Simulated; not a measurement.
# Tc of Sr (Fm-3m) from its phonons

Aim: the phonon-mediated transition temperature of Sr (Fm-3m) at ambient pressure, over a range of μ*. The cell shown first is a relaxed one, from steps not shown here.

Method: DFT PBE, scalar-relativistic, plane waves, PseudoDojo norm-conserving pseudopotentials, in the first sound run; inputs show where later runs differ.

### 1. The cell after earlier relaxation steps

The structure is cubic, space group Fm-3m (No. 225). Conventional cell: a = 6.025 Å, b = 6.025 Å, c = 6.025 Å, α = 90.00°, β = 90.00°, γ = 90.00°. Nearest to Sr lie 12 Sr at 4.26 Å.

### 2. Electron–phonon run: PseudoDojo files

The run that gives the couplings also evaluates McMillan's and Allen and Dynes's formulas and, where asked, the Eliashberg equations, over a range of μ*.

input.yaml reads:

```yaml
crystal:
  lattice:
    - [0.0, 3.0123076948, 3.0123076948]
    - [3.0123076948, 0.0, 3.0123076948]
    - [3.0123076948, 3.0123076948, 0.0]
  atoms:
    - { symbol: Sr, position: [0.0, 0.0, 0.0] }
kpoints:
  mp_grid: { grid: [6, 6, 6] }
hamiltonian:
  xc: pbe
  pseudopotentials: { kind: nc, accuracy: standard }
scf:
  occupations: { method: methfessel_paxton, width: 0.2 }
output:
  eigenvalues: true
phonons:
  method: dfpt
  qmesh: [2, 2, 2]
  temperatures: { t_max: 1000, t_step: 50 }
  qpath:
    path:
      - [[0.0, 0.0, 0.0], [0.5, 0.0, 0.5], [0.625, 0.25, 0.625]]
      - [[0.375, 0.375, 0.75], [0.0, 0.0, 0.0], [0.5, 0.5, 0.5], [0.5, 0.25, 0.75], [0.5, 0.0, 0.5]]
    npoints: 10
  electrical_resistivity:
    mesh: [12, 12, 12]
    temperatures: [20.0, 50.0, 80.0, 100.0, 150.0, 200.0, 273.0, 300.0, 400.0, 500.0, 600.0, 800.0]
  superconductivity: { mesh: [12, 12, 12], eliashberg_equations: false }
```

On the command line:

```sh
$ dft run input.yaml --threads 4 --pin off --max-ram 10240MiB --backend cpu --events-out ev --progress --plain --runs-dir out
```

Numbers of over 12 decimals in the logs are rounded to 6 here.

The log of the run:

```text
Engine: dft, aarch64-unknown-linux-gnu
Pseudopotentials: kind: nc
Pseudopotential: Sr, nc, valence charge 10, recommended cutoff 925.187132 eV (normal), Sr.nc.paw (PseudoDojo's, or run here from an input of PseudoDojo's; its table is named by hamiltonian.pseudopotentials.accuracy)
Functional definition: PBE
  parameter kappa = 0.804
  parameter beta = 0.066725
  exchange = pbe_x(kappa = kappa, mu = beta*pi^2/3)
  correlation = pbe_c(beta = beta)
Crystal: 1 atoms, lattice volume = 54.667 Å³
Basis set: ecut = 925.187132 eV, 3479 PW (Γ), exchange–correlation on 90×90×90 points (8 copies of the dense FFT grid, shifted against one another)
Bands: 9, of which v1, the nominal top of the filled ones, is band 5 counted from 1 (4 counted from 0)
Symmetry: 48 space group operations
k-points: 16 of 216
Non-local potential: Sr, projectors of the file, l = 0: 2, l = 1: 2, l = 2: 2
Initial density: superposition of atomic densities (chi_scale 0.1, normalization cell)
Initial wavefunctions: pseudopotential atomic-orbital guess
Functional: x = pbe(κ = 0.804, μ = 0.219515), c = pbe(β = 0.066725)
SCF iter   1: F=—  HF=-931.515680 eV  |F-HF|=—  |Δ(HF+E_count)|=         —  Δρ=4.86e-3  dr2=1.59e-2  ethr=3.10e-3  ⟨swp⟩=6.0  Hψ=1219  notcnv=0
preconditioner: auto → none  [metal: Δε(μ)=0.028 eV  Ē_g=3.496 eV  σ=0.200 eV  W_gap=0.12  n_scr=8 (ndim 8)  ℏωp=7.1 eV  f_vac=0.000  D(μ)=2.34/eV (n_scr^D=14)  sad-step TF]
SCF iter   2: F=—  HF=-931.520258 eV  |F-HF|=—  |Δ(HF+E_count)|=   4.58e-3  S|Δr|=    0.00e0  Δρ=3.32e-3  dr2=8.87e-3  ethr=1.59e-4  ⟨swp⟩=1.1  Hψ=275  notcnv=0
SCF iter   3: F=—  HF=-931.522678 eV  |F-HF|=—  |Δ(HF+E_count)|=   2.42e-3  S|Δr|=    0.00e0  Δρ=8.26e-4  dr2=6.86e-4  ethr=8.87e-5  ⟨swp⟩=1.5  Hψ=166  notcnv=0
SCF iter   4: F=—  HF=-931.522703 eV  |F-HF|=—  |Δ(HF+E_count)|=   2.53e-5  S|Δr|=    0.00e0  Δρ=3.13e-4  dr2=3.45e-5  ethr=6.86e-6  ⟨swp⟩=1.8  Hψ=204  notcnv=0
SCF iter   5: F=—  HF=-931.522684 eV  |F-HF|=—  |Δ(HF+E_count)|=   1.88e-5  S|Δr|=    0.00e0  Δρ=3.86e-5  dr2=4.53e-7  ethr=3.45e-7  ⟨swp⟩=2.1  Hψ=223  notcnv=0
SCF iter   6: F=—  HF=-931.522722 eV  |F-HF|=—  |Δ(HF+E_count)|=   3.79e-5  S|Δr|=    0.00e0  Δρ=4.52e-6  dr2=5.04e-9  ethr=4.53e-9  ⟨swp⟩=2.9  Hψ=235  notcnv=0
SCF iter   7: F=—  HF=-931.522722 eV  |F-HF|=—  |Δ(HF+E_count)|=   5.06e-9  S|Δr|=    0.00e0  Δρ=8.54e-7  dr2=4.38e-10  ethr=5.04e-11  ⟨swp⟩=2.1  Hψ=216  notcnv=0
SCF iter   8: F=-931.522722 eV  HF=-931.522722 eV  |F-HF|=3.41e-13  |Δ(HF+E_count)|=  1.52e-10  S|Δr|=    0.00e0  Δρ=6.29e-8  dr2=1.43e-12  ethr=1.00e-12  ⟨swp⟩=7.2  Hψ=1123  notcnv=0
SCF 1 converged in 8 iterations: F = -931.522722 eV  dr2 = 1.43e-12
NSCF: frozen V_eff on 16 k-points
NSCF: frozen V_eff on 30 k-points
DFPT response loops at q = (0, 0, 0) (fractional): preconditioner auto → Kerker (q_TF=auto, 2.056 Å⁻¹) (partly filled bands, converged f_vac=0.000); β = 1.00, the filter's whole step (`scf.mixing.beta` (0.50) is not read by the response loops under this deck's `scf.mixing.preconditioner`; to damp them name `kerker` or `kerker_dos`, under which they read `scf.mixing.beta`, and type it under 1.00, their step now; both keys bind the ground state too); Broyden in place of MSR1
NSCF: frozen V_eff on 136 k-points
DFPT response loops at q = (0, 0, -0.5) (fractional): mixed as the last ones told, above
NSCF: frozen V_eff on 92 k-points
DFPT response loops at q = (0, -0.5, -0.5) (fractional): mixed as the last ones told, above
SCF iter   1: F=—  HF=-931.515680 eV  |F-HF|=—  |Δ(HF+E_count)|=         —  Δρ=4.86e-3  dr2=1.59e-2  ethr=3.10e-3  ⟨swp⟩=6.0  Hψ=1219  notcnv=0
SCF iter   2: F=—  HF=-931.520258 eV  |F-HF|=—  |Δ(HF+E_count)|=   4.58e-3  S|Δr|=    0.00e0  Δρ=3.32e-3  dr2=8.87e-3  ethr=1.59e-4  ⟨swp⟩=1.1  Hψ=275  notcnv=0
SCF iter   3: F=—  HF=-931.522678 eV  |F-HF|=—  |Δ(HF+E_count)|=   2.42e-3  S|Δr|=    0.00e0  Δρ=8.26e-4  dr2=6.86e-4  ethr=8.87e-5  ⟨swp⟩=1.5  Hψ=166  notcnv=0
SCF iter   4: F=—  HF=-931.522703 eV  |F-HF|=—  |Δ(HF+E_count)|=   2.53e-5  S|Δr|=    0.00e0  Δρ=3.13e-4  dr2=3.45e-5  ethr=6.86e-6  ⟨swp⟩=1.8  Hψ=204  notcnv=0
SCF iter   5: F=—  HF=-931.522684 eV  |F-HF|=—  |Δ(HF+E_count)|=   1.88e-5  S|Δr|=    0.00e0  Δρ=3.86e-5  dr2=4.53e-7  ethr=3.45e-7  ⟨swp⟩=2.1  Hψ=223  notcnv=0
SCF iter   6: F=—  HF=-931.522722 eV  |F-HF|=—  |Δ(HF+E_count)|=   3.79e-5  S|Δr|=    0.00e0  Δρ=4.52e-6  dr2=5.04e-9  ethr=4.53e-9  ⟨swp⟩=2.9  Hψ=235  notcnv=0
SCF iter   7: F=—  HF=-931.522722 eV  |F-HF|=—  |Δ(HF+E_count)|=   5.06e-9  S|Δr|=    0.00e0  Δρ=8.54e-7  dr2=4.38e-10  ethr=5.04e-11  ⟨swp⟩=2.1  Hψ=216  notcnv=0
SCF iter   8: F=-931.522722 eV  HF=-931.522722 eV  |F-HF|=1.14e-13  |Δ(HF+E_count)|=  1.52e-10  S|Δr|=    0.00e0  Δρ=6.27e-8  dr2=1.44e-12  ethr=1.00e-12  ⟨swp⟩=2.8  Hψ=520  notcnv=0
SCF 2 converged in 8 iterations: F = -931.522722 eV  dr2 = 1.44e-12
NSCF: frozen V_eff on 72 k-points
SCF converged after 8 iterations
Stability not checked: this state was not tested for a lower state beside it, because cold or Methfessel-Paxton smearing, or corrected tetrahedra, fill the levels in a way that the test cannot read (fill_not_monotonic; see scf.lower_state_search)
Free energy (F): -931.522722 eV
Harris-Foulkes:  -931.522722 eV  (|F-HF|=3.41e-13)
Internal energy: -931.514755 eV  (E = F + TS)
E sigma→0 (E₀):  -931.520730 eV
Entropy (-TS):   -0.007967 eV (-7.967 meV/atom)
Fermi energy:    5.176205 eV
Step filling:    the computed levels leave a gap of 0.0283 eV = 0.1 smearing widths at the electron count; against every level under it full and every level over it empty, smearing changes F+E_penalty+E_count by -6.955 meV and its σ→0 estimate by -4.963 meV
--- Per-component energies (eV) ---
  E_band       = -135.174605
  E_kinetic    = 247.328801
  E_local      = -730.018035  (includes V_loc(G=0)·N_el)
  E_nonlocal   = 137.310539
  E_hartree    = 188.023918
  E_xc         = -226.237959
  E_vxc        = -165.843773  (∫ρ·V_xc dr)
  E_ewald      = -547.922018
  E_smearing   = -0.007967  (= −TS)
  E_closure    = 0.000000  (closes the sum)
  Σ components = -931.522722   (vs F -931.522722, Δ=0.00e0)
--- Band table (eV; the first three rows and the last of 16) ---
  k-point 0: bands = ["-31.4104", "-13.2949", "-13.2949", "-13.2949", "1.5183", "7.5359", "7.5359", "7.5359", "9.0152"]
  k-point 1: bands = ["-31.4068", "-13.3461", "-13.3018", "-13.3018", "1.9572", "6.9368", "7.6917", "7.6917", "8.8384"]
  k-point 2: bands = ["-31.3997", "-13.4462", "-13.3156", "-13.3156", "3.0894", "5.9501", "7.5525", "7.5525", "9.3593"]
  k-point 15: bands = ["-31.3914", "-13.4547", "-13.3970", "-13.3694", "5.0008", "5.6530", "5.9979", "7.9456", "10.3744"]
[...]
50.00      3.1561e0              no      3.1561e0      3.1561e0      3.1561e0        3.5802e0          3.0523e0
     80.00      5.6619e0              no      5.6619e0      5.6619e0      5.6619e0        6.3662e0          5.5036e0
    100.00      7.0546e0              no      7.0546e0      7.0545e0      7.0546e0        8.0267e0          6.8679e0
    150.00      1.0100e1              no      1.0100e1      1.0100e1      1.0100e1        1.1768e1          9.8567e0
    200.00      1.2808e1              no      1.2808e1      1.2808e1      1.2808e1        1.5155e1          1.2524e1
    273.00      1.6378e1              no      1.6378e1      1.6378e1      1.6378e1        1.9745e1          1.6062e1
    300.00      1.7597e1              no      1.7597e1      1.7597e1      1.7597e1        2.1375e1          1.7275e1
    400.00      2.1791e1              no      2.1791e1      2.1791e1      2.1791e1        2.7226e1          2.1477e1
    500.00      2.5576e1              no      2.5576e1      2.5576e1      2.5576e1        3.2934e1          2.5306e1
    600.00      2.9080e1              no      2.9080e1      2.9080e1      2.9080e1        3.8688e1          2.8879e1
    800.00      3.5504e1              no      3.5504e1      3.5504e1      3.5505e1        5.0481e1          3.5473e1
  mean free path at 20 K (of a tensor a third of its trace): 948 nm by what each carries, 649 by the Fermi surface alone
  mean free path at 50 K (of a tensor a third of its trace): 115 nm by what each carries, 85.9 by the Fermi surface alone
  mean free path at 80 K (of a tensor a third of its trace): 65.1 nm by what each carries, 47.9 by the Fermi surface alone
  mean free path at 100 K (of a tensor a third of its trace): 53.3 nm by what each carries, 38.4 by the Fermi surface alone
  mean free path at 150 K (of a tensor a third of its trace): 38.1 nm by what each carries, 26.8 by the Fermi surface alone
  mean free path at 200 K (of a tensor a third of its trace): 30.3 nm by what each carries, 21.2 by the Fermi surface alone
  Hall coefficient in a weak field at 200 K (a third of the trace): 5.940e-10 m³/C (as a tensor it moves by 1.9 % between the two finest meshes); by each state's relaxation time: 5.305e-10 m³/C; by a constant relaxation time: -1.318e-9 m³/C
  mean free path at 273 K (of a tensor a third of its trace): 23.8 nm by what each carries, 16.5 by the Fermi surface alone
  Hall coefficient in a weak field at 273 K (a third of the trace): 9.683e-10 m³/C (as a tensor it moves by 17.1 % between the two finest meshes); by each state's relaxation time: 9.070e-10 m³/C; by a constant relaxation time: -6.702e-10 m³/C
  mean free path at 300 K (of a tensor a third of its trace): 22.2 nm by what each carries, 15.4 by the Fermi surface alone
  Hall coefficient in a weak field at 300 K (a third of the trace): 1.021e-9 m³/C (as a tensor it moves by 30.7 % between the two finest meshes); by each state's relaxation time: 9.601e-10 m³/C; by a constant relaxation time: -5.231e-10 m³/C
  mean free path at 400 K (of a tensor a third of its trace): 18.1 nm by what each carries, 12.4 by the Fermi surface alone
  Hall coefficient in a weak field at 400 K (a third of the trace): 1.097e-9 m³/C (as a tensor it moves by 21.4 % between the two finest meshes); by each state's relaxation time: 1.042e-9 m³/C; by a constant relaxation time: (none: it, or that of a finer mesh, parts from a neighbouring mesh's by over half of the finer one's)
  mean free path at 500 K (of a tensor a third of its trace): 15.5 nm by what each carries, 10.6 by the Fermi surface alone
  Hall coefficient in a weak field at 500 K (a third of the trace): 1.079e-9 m³/C (as a tensor it moves by 19.5 % between the two finest meshes); by each state's relaxation time: 1.031e-9 m³/C; by a constant relaxation time: (none: it, or that of a finer mesh, parts from a neighbouring mesh's by over half of the finer one's)
  mean free path at 600 K (of a tensor a third of its trace): 13.7 nm by what each carries, 9.32 by the Fermi surface alone
  Hall coefficient in a weak field at 600 K (a third of the trace): 1.035e-9 m³/C (as a tensor it moves by 20.9 % between the two finest meshes); by each state's relaxation time: 9.927e-10 m³/C; by a constant relaxation time: (none: it, or that of a finer mesh, parts from a neighbouring mesh's by over half of the finer one's)
  mean free path at 800 K (of a tensor a third of its trace): 11.1 nm by what each carries, 7.63 by the Fermi surface alone
  Hall coefficient in a weak field at 800 K (a third of the trace): 9.333e-10 m³/C (as a tensor it moves by 17.2 % between the two finest meshes); by each state's relaxation time: 9.025e-10 m³/C; by a constant relaxation time: (none: it, or that of a finer mesh, parts from a neighbouring mesh's by over half of the finer one's)
  the resistivity times a path that all electrons share, by the Fermi surface of the deck's mesh alone (a third of the trace): 2.710e-15 Ω·m²
  not converged in the mesh (λ; λ_tr; the resistivity at 20 K by 116.18 %; the resistivity at 50 K by 133.31 %; the resistivity at 80 K by 107.76 %; the resistivity at 100 K by 86.21 %; the resistivity at 150 K by 48.40 %; the resistivity at 200 K by 29.64 %; the resistivity at 273 K by 17.06 %; the resistivity at 300 K by 14.59 %; the resistivity at 400 K by 10.26 %; the resistivity at 500 K by 8.63 %; the resistivi [...]
  vibrations of 8 cells: unjudged by the run; compare a larger repeat
  the changes of the potential over all sites missed a rigid shift's by 0.00 % (the site terms' by 0.00 %)
  between the force constants' wavevectors the phonons are obtained by Fourier interpolation alone: along a vector of fewer than three repeats the shortest translation of the supercell is 8.520 Å, and under 10.650 Å the phonon self-energy is left out by default: enlarge phonons.supercell (under dfpt, phonons.qmesh)
--- Superconductivity: potentials and phonons of a 2×2×2 supercell ---
  pairing by harmonic phonons, in the closed forms alone; spin fluctuations are left out, and so is spin–orbit coupling
           mesh         λ    ħω_log (meV)  μ* declared at (meV)
       12×12×12    0.1584           7.820                8.888
          6×6×6    0.3614           8.678                9.317
          3×3×3    0.1248           8.551                9.193
  λ by the species' shares of the modes' patterns: Sr 0.1584
  transition temperature on the deck's mesh (K), isotropic and anisotropic, restricted to the Fermi surface (FSR) and over the full bandwidth (FBW), and the last with the density of states resolved in a narrower window:
        μ*   McMillan   Allen–Dynes      iso. FSR      iso. FBW    aniso. FSR    aniso. FBW  narrow window
      0.08      0.000         0.000             -             -             -             -              -
      0.10      0.000         0.000             -             -             -             -              -
      0.12      0.000         0.000             -             -             -             -              -
      0.13      0.000         0.000             -             -             -             -              -
      0.14      0.000         0.000             -             -             -             -              -
      0.16          -             -             -             -             -             -              -
      0.20          -             -             -             -             -             -              -
  not judged without the Eliashberg equations: between neighbouring meshes, the two finest first, λ moves by 128.22 % and 65.47 %
  vibrations of 8 cells: unjudged by the run; compare a larger repeat
  the changes of the potential over all sites missed a rigid shift's by 0.00 % (the site terms' by 0.00 %)
  between the force constants' wavevectors the phonons are obtained by Fourier interpolation alone: along a vector of fewer than three repeats the shortest translation of the supercell is 8.520 Å, and under 10.650 Å the phonon self-energy is left out by default: enlarge phonons.supercell (under dfpt, phonons.qmesh)
```

Wall time 20 s (4 threads of Arm Neoverse V2, shared host); peak memory 1 GiB; 71 s of CPU time.

This step gave:

| Item | Value |
| --- | --- |
| gap by band count | 0.02829 eV |
| volume per atom | 54.67 Å³ |
| metallic on mesh | no |
| gap on the k-mesh | 0.02829 eV |
| direct gap on mesh | 0.02829 eV |
| VBM k | 0.1667, 0.3333, -0.3333 |
| CBM k | 0.1667, 0.3333, -0.3333 |
| zero point energy | 0.01265 eV/cell |
| share of imaginary modes in the plain interpolation between solved wavevectors | 0 |
| highest frequency, solved or plainly interpolated | 100.1 cm⁻¹ |
| Debye temperature (second moment) | 131 K |
| resistivity at 300 K | 17.6 μΩ cm |
| coupling constant λ | 0.1584 |
| density of states at the Fermi level | 1.119 states/eV a spin and cell |
| log mean phonon energy ħω_log | 7.82 meV |
| transport coupling constant λ_tr | 0.1901, 0.1901, 0.1901 (xx, yy, zz) |

An empty cell: under 1 mK by a formula, or no transition down to the floor of the Eliashberg search. Transition temperatures:

```csv
μ*,McMillan Tc (K),Allen–Dynes Tc (K)
0.08,-,-
0.1,-,-
0.12,-,-
0.13,-,-
0.14,-,-
0.16,-,-
0.2,-,-
```

[end of part 1 of 2]

[Logs are printed without paths, hosts, clocks, repeated set-up lines and the standing remarks that a program may print on its own settings, such as how far it seeks lower states.]

[Hosts, paths, dates, database ids (printed as entryN), source tags and the programs' standing remarks are cut or masked in the printed files.]
